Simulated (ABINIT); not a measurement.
HgS (Cinnabar), treated twice.

```xyz
6
Lattice="4.1450 0.0000 0.0000 -2.0725 3.5897 0.0000 0.0000 0.0000 9.4960" Properties=species:S:1:pos:R:3 pbc="T T T"
Hg    2.9836    0.0000    6.3307
Hg   -1.4918    2.5838    3.1653
Hg    0.5807    1.0058    0.0000
S     2.0265    0.0000    1.5827
S    -1.0132    1.7550    7.9133
S     1.0593    1.8347    4.7480
```

The cell and positions come from the Crystallography Open Database and are kept as given unless a step says otherwise. Spin-orbit coupling is left out unless a run names it.

The first (ABINIT, G0W0 on PBE, norm-conserving files, 3×3×2 mesh, 303 bands, screening to 130.6 eV, Godby-Needs plasmon pole) moved the gap on the mesh from 1.44 eV to 2.30 eV.

What gap does the second give (ABINIT, evGW0 on PBE, norm-conserving files, 3×3×2 mesh, 303 bands, screening to 130.6 eV, Godby-Needs plasmon pole, carried to self-consistency)?

2.40 eV, that is +0.09 eV from the first. Updating the levels in G widens the gap a little.

The 3×3×2 mesh is coarse for this cell, which bears on the long-range parts of exchange and screening.

The many-body steps are scalar-relativistic: spin-orbit coupling is not in them.

Measured cost of this study's runs, whether or not they are used above (ABINIT, PBE, HgS, 6 atoms, cutoff 29 Ha), all on 16 MPI ranks of Arm Neoverse N1, shared host:

| run | k-mesh | bands | screening cutoff | frequencies | runs | wall time |
| --- | --- | --- | --- | --- | --- | --- |
| SCF | 6×6×2 | – | – | – | 1 | 45 s |
| states at fixed density | 3×3×2 | 311 | – | – | 1 | 4.5 min |
| screening | 3×3×2 | 303 | 4.8 Ha | plasmon pole | 1 | 4.6 min |
| G0W0 self-energy | 3×3×2 | 303 | 4.8 Ha | plasmon pole | 1 | 20 s |
| evGW0 self-energy, one cycle | 3×3×2 | 303 | 4.8 Ha | plasmon pole | 4 | 13 to 14 min each |

Each time is that of one step. Some steps read the files of earlier runs, which need not all be listed here.

[Paths, hosts, dates, memory and timing lines, banners, echoed tables and standing remarks are left out of the program output.]

[Logs are printed without paths, hosts, clocks, repeated set-up lines and the standing remarks that a program may print on its own settings, such as how far it seeks lower states.]

[Runs of the session that timed out or met a known fault of the program may be left out.]

[Hosts, paths, dates, database ids (printed as entryN), source tags and the programs' standing remarks are cut or masked in the printed files.]

[G0W0 gaps are taken among the corrected bands and points alone; a level outside them can change the order at an edge.]

[Where the unnamed code stands beside ABINIT at settings called matched, ABINIT's density can come from a denser mesh and the files from another edition; pairs whose starting gaps differed by over 0.03 eV were left out, so agreement reads better than it is.]
